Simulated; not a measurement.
# TiO2 (Rutile, P4_2/mnm): phonon inputs changed

Which inputs matter for the phonons of TiO2 (Rutile, P4_2/mnm), and which break the run?

Method: DFT LDA, scalar-relativistic, plane waves, PAW.

**1. The starting structure**

Symmetry: P4_2/mnm, No. 136, tetragonal system. The conventional cell has a = 4.548 Å, b = 4.548 Å, c = 2.917 Å, α = 90.00°, β = 90.00°, γ = 90.00°. Ti has 6 O at 1.93 to 1.96 Å nearest. Nearest to O lie 3 Ti at 1.93 to 1.96 Å. Farther neighbours and most contacts between anions are not listed.

As a file:

```cif
data_structure
_symmetry_space_group_name_H-M 'P 1'
_symmetry_Int_Tables_number 1
_cell_length_a 4.5481
_cell_length_b 4.5481
_cell_length_c 2.9172
_cell_angle_alpha 90.000
_cell_angle_beta 90.000
_cell_angle_gamma 90.000
_cell_volume 60.34
loop_
_atom_site_label
_atom_site_type_symbol
_atom_site_fract_x
_atom_site_fract_y
_atom_site_fract_z
_atom_site_occupancy
Ti1 Ti 0.00000 0.00000 0.00000 1
Ti2 Ti 0.50000 0.50000 0.50000 1
O3 O 0.30397 0.30397 0.00000 1
O4 O 0.19603 0.80397 0.50000 1
O5 O 0.69603 0.69603 0.00000 1
O6 O 0.80397 0.19603 0.50000 1
```

**2. Linear response at the zone centre**

The cell comes from relaxations at this level that are not shown. The zone centre is the only wavevector solved here; it holds the modes that light can see, as far as symmetry allows. The response to a homogeneous field gives the Born charges and the dielectric tensor, and its change with displacement the Raman tensors.

The input, input.yaml:

```yaml
crystal:
  lattice:
    - [4.5480791059, 0.0, 0.0]
    - [0.0, 4.5480791059, 0.0]
    - [0.0, 0.0, 2.9171520631]
  atoms:
    - { symbol: Ti, position: [0.0, 0.0, 0.0] }
    - { symbol: Ti, position: [0.5, 0.5, 0.5] }
    - { symbol: O, position: [0.3039664084, 0.3039664084, 0.0] }
    - { symbol: O, position: [0.1960335916, 0.8039664084, 0.5] }
    - { symbol: O, position: [0.6960335916, 0.6960335916, 0.0] }
    - { symbol: O, position: [0.8039664084, 0.1960335916, 0.5] }
kpoints:
  mp_grid: { grid: [6, 6, 8] }
hamiltonian:
  xc: lda
scf:
  occupations: { method: fixed }
output:
  eigenvalues: true
phonons:
  method: dfpt
  dielectric: true
  rigid_motions: translations
  raman: true
```

On the command line:

```bash
$ dft run input.yaml --threads 4 --pin off --max-ram 7168MiB --backend cpu --events-out ev --progress --plain --runs-dir out
```

Numbers of over 12 decimals in the logs are rounded to 6 here.

The program printed:

```text
Engine: dft, aarch64-unknown-linux-gnu
Pseudopotentials: kind: paw
Pseudopotential: Ti, paw, valence charge 12, recommended cutoff 420 eV (normal), Ti.paw
Pseudopotential: O, paw, valence charge 6, recommended cutoff 420 eV (normal), O.paw
Functional definition: SPW92
  exchange = slater_x
  correlation = pw_c
Crystal: 6 atoms, lattice volume = 60.341 Å³
Basis set: ecut = 420 eV, 1161 PW (Γ), exchange–correlation on 64×64×40 points (8 copies of the dense FFT grid, shifted against one another)
Bands: 30, of which v1, the nominal top of the filled ones, is band 24 counted from 1 (23 counted from 0)
Symmetry: 16 space group operations
k-points: 148 of 288 (irreducible under 1 space group operation, time reversal used)
Non-local potential: Ti, projectors of the file, l = 0: 3, l = 1: 2, l = 2: 3, l = 3: 1
Non-local potential: O, projectors of the file, l = 0: 2, l = 1: 2, l = 2: 1
PAW form: soft (Blöchl's): semilocal exchange-correlation on the pseudo side does not see the compensation charge
PAW frozen core: Ti, regenerated for the run's functional, and the local potential with it (the file was generated under x = pbe(κ = 0.804, μ = 0.219515), c = pbe(β = 0.066725))
PAW frozen core: O, regenerated for the run's functional, and the local potential with it (the file was generated under x = pbe(κ = 0.804, μ = 0.219515), c = pbe(β = 0.066725))
PAW one-centre angular grid: Ti, 590 points (default); XC on 64 Gauss nodes
PAW one-centre angular grid: O, 110 points (default); XC on 64 Gauss nodes
Initial density: superposition of atomic densities (neutral atoms: chi_scale 0, normalization atom), corrected by the library's trained network
Initial wavefunctions: pseudopotential atomic-orbital guess
Functional: x = slater, c = lda
SCF iter   1: F=—  HF=-7130.459410 eV  |F-HF|=—  |Δ(HF+E_count)|=         —  Δρ=2.32e-2  dr2=3.03e-1  ethr=1.77e-3  ⟨swp⟩=3.9  Hψ=16624  notcnv=0  defer=304
preconditioner: auto → Resta (q_TF=auto, 2.626 Å⁻¹)  ε∞=9.3  [insulator: Δε(μ)=1.606 eV  Ē_g=9.395 eV  n_scr=18 (ndim 8)  ℏωp=27.0 eV  f_vac=0.015  ε∞_Penn≈9.3]
SCF iter   2: F=—  HF=-7130.409874 eV  |F-HF|=—  |Δ(HF+E_count)|=   4.95e-2  Δρ=1.17e-2  dr2=6.29e-2  ethr=6.32e-4  ⟨swp⟩=2.1  Hψ=7560  notcnv=0  defer=523
SCF iter   3: F=—  HF=-7130.398135 eV  |F-HF|=—  |Δ(HF+E_count)|=   1.17e-2  Δρ=3.74e-3  dr2=5.78e-3  ethr=1.31e-4  ⟨swp⟩=2.0  Hψ=6333  notcnv=0  defer=543
SCF iter   4: F=—  HF=-7130.396589 eV  |F-HF|=—  |Δ(HF+E_count)|=   1.55e-3  Δρ=7.78e-4  dr2=2.74e-4  ethr=1.20e-5  ⟨swp⟩=2.1  Hψ=7589  notcnv=0  defer=591
SCF iter   5: F=—  HF=-7130.396557 eV  |F-HF|=—  |Δ(HF+E_count)|=   3.18e-5  Δρ=1.32e-4  dr2=1.12e-5  ethr=5.71e-7  ⟨swp⟩=2.0  Hψ=6114  notcnv=0  defer=325
SCF iter   6: F=—  HF=-7130.396559 eV  |F-HF|=—  |Δ(HF+E_count)|=   2.41e-6  Δρ=5.32e-5  dr2=1.47e-6  ethr=2.34e-8  ⟨swp⟩=2.5  Hψ=7969  notcnv=0  defer=218
SCF iter   7: F=—  HF=-7130.396558 eV  |F-HF|=—  |Δ(HF+E_count)|=   1.40e-6  Δρ=8.98e-6  dr2=5.17e-8  ethr=3.05e-9  ⟨swp⟩=2.5  Hψ=7232  notcnv=0  defer=218
SCF iter   8: F=—  HF=-7130.396558 eV  |F-HF|=—  |Δ(HF+E_count)|=   3.26e-9  Δρ=2.33e-6  dr2=4.37e-9  ethr=1.08e-10  ⟨swp⟩=2.6  Hψ=8086  notcnv=0  defer=218
SCF iter   9: F=—  HF=-7130.396558 eV  |F-HF|=—  |Δ(HF+E_count)|=  5.18e-10  Δρ=4.31e-7  dr2=1.25e-10  ethr=9.11e-12  ⟨swp⟩=2.0  Hψ=5715  notcnv=0  defer=218
SCF iter  10: F=-7130.396558 eV  HF=-7130.396558 eV  |F-HF|=9.09e-13  |Δ(HF+E_count)|=  7.28e-12  Δρ=7.44e-8  dr2=3.47e-12  ethr=1.00e-12  ⟨swp⟩=10.6  Hψ=22014  notcnv=0
SCF 1 converged in 10 iterations: F = -7130.396558 eV  dr2 = 3.47e-12
  greatest PAW one-centre occupation: 0.999 electrons in one spin orbital (limit 2), on the Ti atom at site 1 (counted from 0), in its partial waves of l = 0
DFPT response loops at Γ: preconditioner auto → Resta (q_TF=auto, 2.626 Å⁻¹)  ε∞=5.7 (no band partly filled); β = 1.00, the filter's whole step (`scf.mixing.beta` (0.50) is not read by the response loops at its default; to damp them type it under 1.00, their step now; it binds the ground state too); Broyden in place of MSR1
── the response to a field inside a basis, on 10×10×14 k-points: an SCF that follows is theirs, and a resumed run solves both again ──
Bands: 25, of which v1, the nominal top of the filled ones, is band 24 counted from 1 (23 counted from 0)
k-points: 105 of 1400
Initial density: handed on by an earlier stage of this run
Initial wavefunctions: pseudopotential atomic-orbital guess (no wavefunctions were taken with the density)
Eigensolver: Dense (105 Hₖ)
SCF iter   1: F=—  HF=-7130.394772 eV  |F-HF|=—  |Δ(HF+E_count)|=         —  Δρ=7.40e-4  dr2=6.05e-5  ethr=1.00e-1
preconditioner: auto → Resta (q_TF=auto, 2.626 Å⁻¹)  ε∞=10.6  [insulator: Δε(μ)=1.940 eV  Ē_g=8.737 eV  n_scr=18 (ndim 8)  ℏωp=27.0 eV  f_vac=0.008  ε∞_Penn≈10.6]
SCF iter   2: F=—  HF=-7130.394752 eV  |F-HF|=—  |Δ(HF+E_count)|=   2.01e-5  Δρ=3.39e-4  dr2=2.53e-5  ethr=1.26e-7
SCF iter   3: F=—  HF=-7130.394747 eV  |F-HF|=—  |Δ(HF+E_count)|=   4.22e-6  Δρ=1.76e-4  dr2=4.64e-6  ethr=5.26e-8
SCF iter   4: F=—  HF=-7130.394746 eV  |F-HF|=—  |Δ(HF+E_count)|=   1.06e-6  Δρ=2.54e-5  dr2=2.16e-7  ethr=9.68e-9
SCF iter   5: F=—  HF=-7130.394746 eV  |F-HF|=—  |Δ(HF+E_count)|=   5.90e-8  Δρ=4.46e-6  dr2=1.62e-8  ethr=4.51e-10
SCF iter   6: F=—  HF=-7130.394746 eV  |F-HF|=—  |Δ(HF+E_count)|=   3.37e-9  Δρ=1.33e-6  dr2=1.12e-9  ethr=3.37e-11
SCF iter   7: F=-7130.394746 eV  HF=-7130.394746 eV  |F-HF|=4.18e-11  |Δ(HF+E_count)|=  6.64e-11  Δρ=3.04e-7  dr2=7.08e-11  ethr=2.34e-12
SCF 1 converged in 7 iterations: F = -7130.394746 eV  dr2 = 7.08e-11
  greatest PAW one-centre occupation: 0.999 electrons in one spin orbital (limit 2), on the Ti atom at site 0 (counted from 0), in its partial waves of l = 0
DFPT response loops at Γ: preconditioner auto → Resta (q_TF=auto, 2.626 Å⁻¹)  ε∞=5.6 (no band partly filled); β = 1.00, the filter's whole step (`scf.mixing.beta` (0.50) is not read by the response loops at its default; to damp them type it under 1.00, their step now; it binds the ground state too); Broyden in place of MSR1
DFPT response loops at Γ: mixed as the last ones told, above
SCF converged after 10 iterations
Free energy (F): -7130.396558 eV
Harris-Foulkes:  -7130.396558 eV  (|F-HF|=9.09e-13)
Internal energy: -7130.396558 eV  (E = F + TS)
E sigma→0 (E₀):  -7130.396558 eV
Fermi energy:    9.274508 eV
--- Per-component energies (eV) ---
  E_band       = -378.111731
  E_kinetic    = 1245.380391
  E_local      = -3034.859505  (includes V_loc(G=0)·N_el)
  E_nonlocal   = 212.019309
  E_hartree    = 1150.827730
  E_xc         = -486.334843
  E_vxc        = -620.149160  (∫ρ·V_xc dr)
  E_paw        = -2581.376484  (= ΣΔE_a)
  E_vpaw       = -482.168624  (= ΣTr[D̂ρ^β])
  E_aug_tail   = 0.010408  (compensation charges beyond the density's cutoff)
  E_ewald      = -3637.103151
  E_core_change = 1.039587  (= ΣΔE_core)
  E_smearing   = -0.000000  (= −TS)
  E_closure    = 0.000000  (closes the sum)
  Σ components = -7130.396558   (vs F -7130.396558, Δ=0.00e0)
--- Band table (eV; the first three rows and the last of 148) ---
  k-point 0: bands = [... 20 lower, 8.5863, 8.8064, 8.8064, 9.2745, 11.1327, 11.4149, 11.7198, 11.8346, ... 2 higher]
  k-point 1: bands = [... 20 lower, 7.9213, 8.4803, 8.4803, 9.1886, 11.5415, 11.5869, 11.6118, 12.0444, ... 2 higher]
  k-point 2: bands = [... 20 lower, 7.4454, 7.7220, 7.7220, 8.7615, 11.5327, 11.8776, 12.1954, 12.5025, ... 2 higher]
  k-point 147: bands = [... 20 lower, 7.8939, 7.8939, 8.5979, 8.5979, 11.9242, 11.9242, 12.5510, 12.5510, ... 2 higher]
--- Phonons (Γ-DFPT): 4 representative perturbations + reference, on 148 of 288 k-points (Σ response iterations 15) ---
  k mesh reduced under 1 symmetry operation, with k and −k counted as one. Each operation leaves every solved perturbation unchanged. A smaller set is not considered because the run solves the response to a homogeneous field
  ASR residual: 1.494e-5 → 0.000e0 eV/Å²; symmetrization residual: 1.731e-6 eV/Å²
  ASR residual per site (eV/Å²): 1.32e-5 1.32e-5 1.49e-5 1.49e-5 1.49e-5 1.49e-5
  Γ frequencies (cm⁻¹): 0.00 0.00 0.00 94.36 116.91 126.65 126.65 137.06 380.98 380.98 389.62 419.61 463.04 463.04 485.95 485.95 609.16 817.35
  ε∞ (high-frequency dielectric tensor):
        7.473089     0.000000     0.000000
        0.000000     7.473089     0.000000
        0.000000     0.000000     8.830544
  ε⁰ (static dielectric tensor: ions relaxed, cell fixed):
      205.676941    -0.000000    -0.000000
       -0.000000   205.676941    -0.000000
       -0.000000    -0.000000   372.404181
  ε⁰ − ε∞ (ionic part):
      198.203853    -0.000000    -0.000000
       -0.000000   198.203853    -0.000000
       -0.000000    -0.000000   363.573637
  softest optical mode at Γ: 94.36 cm⁻¹; the repairs (sum rule, projections) moved no ω² at Γ by more than (0.89 cm⁻¹)²
  Born effective charges Z* (e; rows j = field, columns β = displacement):
    site 0:
         6.31752    1.00175    0.00000
         1.00175    6.31752    0.00000
         0.00000    0.00000    7.64389
    site 1:
         6.31752   -1.00175    0.00000
        -1.00175    6.31752    0.00000
         0.00000    0.00000    7.64389
    site 2:
        -3.15876   -1.79867    0.00000
        -1.79867   -3.15876    0.00000
         0.00000    0.00000   -3.82194
    site 3:
        -3.15876    1.79867    0.00000
         1.79867   -3.15876    0.00000
         0.00000    0.00000   -3.82194
    site 4:
        -3.15876   -1.79867    0.00000
        -1.79867   -3.15876    0.00000
         0.00000    0.00000   -3.82194
    site 5:
        -3.15876    1.79867    0.00000
         1.79867   -3.15876    0.00000
         0.00000    0.00000   -3.82194
  Z* charge neutrality: 3.389e-3 e pre-enforcement
  solved inside a basis spanned on kpoints, on 10×10×14 k-points: ε∞ is read to err by 2.5e-2, Z* by 2.5e-2 e (field_mesh: kpoints solves on kpoints); Z* is corrected for what the basis lacks
  Raman tensors (in the event stream and the table raman_tensors.tsv): an entry may err by 1.0e-2 Å², one of the second-order susceptibility by 6.0e-19 pm/V (basis, points and sum rule); their sum over the sites missed zero by 5.329e-15 Å² ahead of its enforcement
  optical modes at Γ without the LO–TO term, one row a degenerate level:
      ω (cm⁻¹)  modes    IR ((D/Å)²/amu)  static Raman (Å⁴/amu)  depolarisation
         94.36      1             0.0000                 0.0000               —
        116.91      1           140.5782                 0.0000               —
        126.65      2           175.4556                 0.0000               —
        137.06      1             0.0000                 0.2510           0.750
        380.98      2            15.1767                 0.0000               —
        389.62      1             0.0000                 0.0000               —
        419.61      1             0.0000                 0.0000               —
        463.04      2             0.0000               580.9822           0.750
        485.95      2            40.6740                 0.0000               —
        609.16      1             0.0000              1459.9326           0.335
        817.35      1             0.0000                 3.1172           0.750
  optical modes at Γ + LO–TO along q̂ = [1.0000, 0.0000, 0.0000]:
      ω (cm⁻¹)  modes    IR ((D/Å)²/amu)  static Raman (Å⁴/amu)  depolarisation
         94.36      1             0.0000                 0.0000               —
        116.91      1           140.5782                 0.0000               —
        126.65      1            87.7278                 0.0000               —
        137.06      1             0.0000                 0.2510           0.750
        355.22      1             1.4892                 0.0000               —
        380.98      1             7.5883                 0.0000               —
        389.62      1             0.0000                 0.0000               —
        419.61      1             0.0000                 0.0000               —
        437.38      1             2.7039                 0.0000               —
        463.04      2             0.0000               580.9822           0.750
        485.95      1            20.3370                 0.0000               —
        609.16      1             0.0000              1459.9326           0.335
        791.75      1           111.4600                 0.0000               —
        817.35      1             0.0000                 3.1172           0.750
  optical modes at Γ + LO–TO along q̂ = [0.0000, 1.0000, 0.0000]:
      ω (cm⁻¹)  modes    IR ((D/Å)²/amu)  static Raman (Å⁴/amu)  depolarisation
         94.36      1             0.0000                 0.0000               —
        116.91      1           140.5782                 0.0000               —
        126.65      1            87.7278                 0.0000               —
        137.06      1             0.0000                 0.2510           0.750
        355.22      1             1.4892                 0.0000               —
        380.98      1             7.5883                 0.0000               —
        389.62      1             0.0000                 0.0000               —
        419.61      1             0.0000                 0.0000               —
        437.38      1             2.7039                 0.0000               —
        463.04      2             0.0000               580.9822           0.750
        485.95      1            20.3370                 0.0000               —
        609.16      1             0.0000              1459.9326           0.335
        791.75      1           111.4600                 0.0000               —
        817.35      1             0.0000                 3.1172           0.750
  optical modes at Γ + LO–TO along q̂ = [0.0000, 0.0000, 1.0000]:
      ω (cm⁻¹)  modes    IR ((D/Å)²/amu)  static Raman (Å⁴/amu)  depolarisation
         94.36      1             0.0000                 0.0000               —
        126.65      2           175.4556                 0.0000               —
        137.06      1             0.0000                 0.2510           0.750
        380.98      2            15.1767                 0.0000               —
        389.62      1             0.0000                 0.0000               —
        419.61      1             0.0000                 0.0000               —
        463.04      2             0.0000               580.9822           0.750
        485.95      2            40.6740                 0.0000               —
        609.16      1             0.0000              1459.9326           0.335
        759.19      1           140.5782                 0.0000               —
        817.35      1             0.0000                 3.1172           0.750
```

It took 15 min on 4 threads of Arm Neoverse N1, shared host; peak memory 2.2 GiB; 54 min of CPU time.

This step gave:

```
gap on the k-mesh                                       : 1.858 eV
volume per atom                                         : 10.06 Å³
sum-rule residual before enforcement                    : 1.49e-5 eV/Å²
miss of the charge sum rule                             : 0.003389 e
estimated error of the dielectric tensor                : 0.02462
estimated error of the Born charges                     : 0.02492 e
point group                                             : 4/mmm
highest optical mode at the zone centre (no LO-TO term) : 817.4 cm⁻¹
lowest optical zone-centre mode                         : 94.36 cm⁻¹
mean high-frequency dielectric constant                 : 7.926
largest Born charge (third of the trace)                : 6.760 e
mean static dielectric constant                         : 261.3
top of the zone-centre spectrum with the field          : 817.4 cm⁻¹
```

Without the LO-TO term. Patterns of degenerate modes are one choice out of their space. The modes at Γ (shares of kinetic energy by element, %):

```tsv
mode	frequency (cm⁻¹)	symmetry	Ti %	O %
1	0.0	acoustic	60	40
2	0.0	acoustic	60	40
3	0.0	acoustic	60	40
4	94.4	B1u	99	1
5	116.9	A2u	40	60
6	126.7	Eu	43	57
7	126.7	Eu	43	57
8	137.1	B1g	0	100
9	381.0	Eu	49	51
10	381.0	Eu	49	51
11	389.6	B1u	1	99
12	419.6	A2g	0	100
13	463.0	Eg	0	100
14	463.0	Eg	0	100
15	485.9	Eu	48	52
16	485.9	Eu	48	52
17	609.2	A1g	0	100
18	817.4	B2g	0	100
```

Displacements in mode 4 (94.4 cm⁻¹), the largest set to 1:
```
Ti1  0.00  0.00 -1.00
Ti2  0.00  0.00  1.00
O3   0.00  0.00  0.10
O4   0.00  0.00 -0.10
O5   0.00  0.00  0.10
O6   0.00  0.00 -0.10
```

Displacements in mode 13 (463.0 cm⁻¹), the largest set to 1:
```
Ti1  0.00  0.00  0.00
Ti2  0.00  0.00  0.00
O3   0.00  0.00 -1.00
O4   0.00  0.00 -0.16
O5   0.00  0.00  1.00
O6   0.00  0.00  0.16
```

Before it was imposed, the acoustic sum rule was missed by 1.5e-5 eV/Å² and the charge sum rule by 0.0034 e. Small misses are needed for a sound result but don't prove that mesh and cutoff are converged. The lowest optical mode is real, 94.4 cm⁻¹.

**3. Test: a path without a q mesh**

The change under test: a path without a q mesh. Against the base run the input also has no field response, no Raman tensors and a cap on SCF iterations.

input.yaml: that of step 2 with these lines changed.

```diff
@@ -18,2 +18,3 @@
   occupations: { method: fixed }
+  max_iter: 80
 output:
@@ -22,4 +23,2 @@
   method: dfpt
-  dielectric: true
-  rigid_motions: translations
-  raman: true
+  qpath: { path: [[0, 0, 0], [0.5, 0, 0]], npoints: 10 }
```

The program printed:

```text
Error: invalid value for `phonons.qpath`: set with method: dfpt but no qmesh — the dispersion is interpolated from the force constants that qmesh's solves give; without qmesh the run has at most the zone centre's force constants, and it interpolates nothing from them; set qmesh ([4, 4, 4], say), the mesh of wave vectors that is solved, alongside qpath
```

Wall time 0.02 s (4 threads); peak memory 0.07 GiB.

The program refused the input before any cycle.

The program's message: “Error: invalid value for `phonons.qpath`: set with method: dfpt but no qmesh — the dispersion is interpolated from the force constants that qmesh's solves give; without qmesh the run has at most the z …”

The fault put into the input: a path without a q mesh.

(Part 1 of 2 ends here.)

[Logs are printed without paths, hosts, clocks, repeated set-up lines and the standing remarks that a program may print on its own settings, such as how far it seeks lower states.]

[Hosts, paths, dates, database ids (printed as entryN), source tags and the programs' standing remarks are cut or masked in the printed files.]
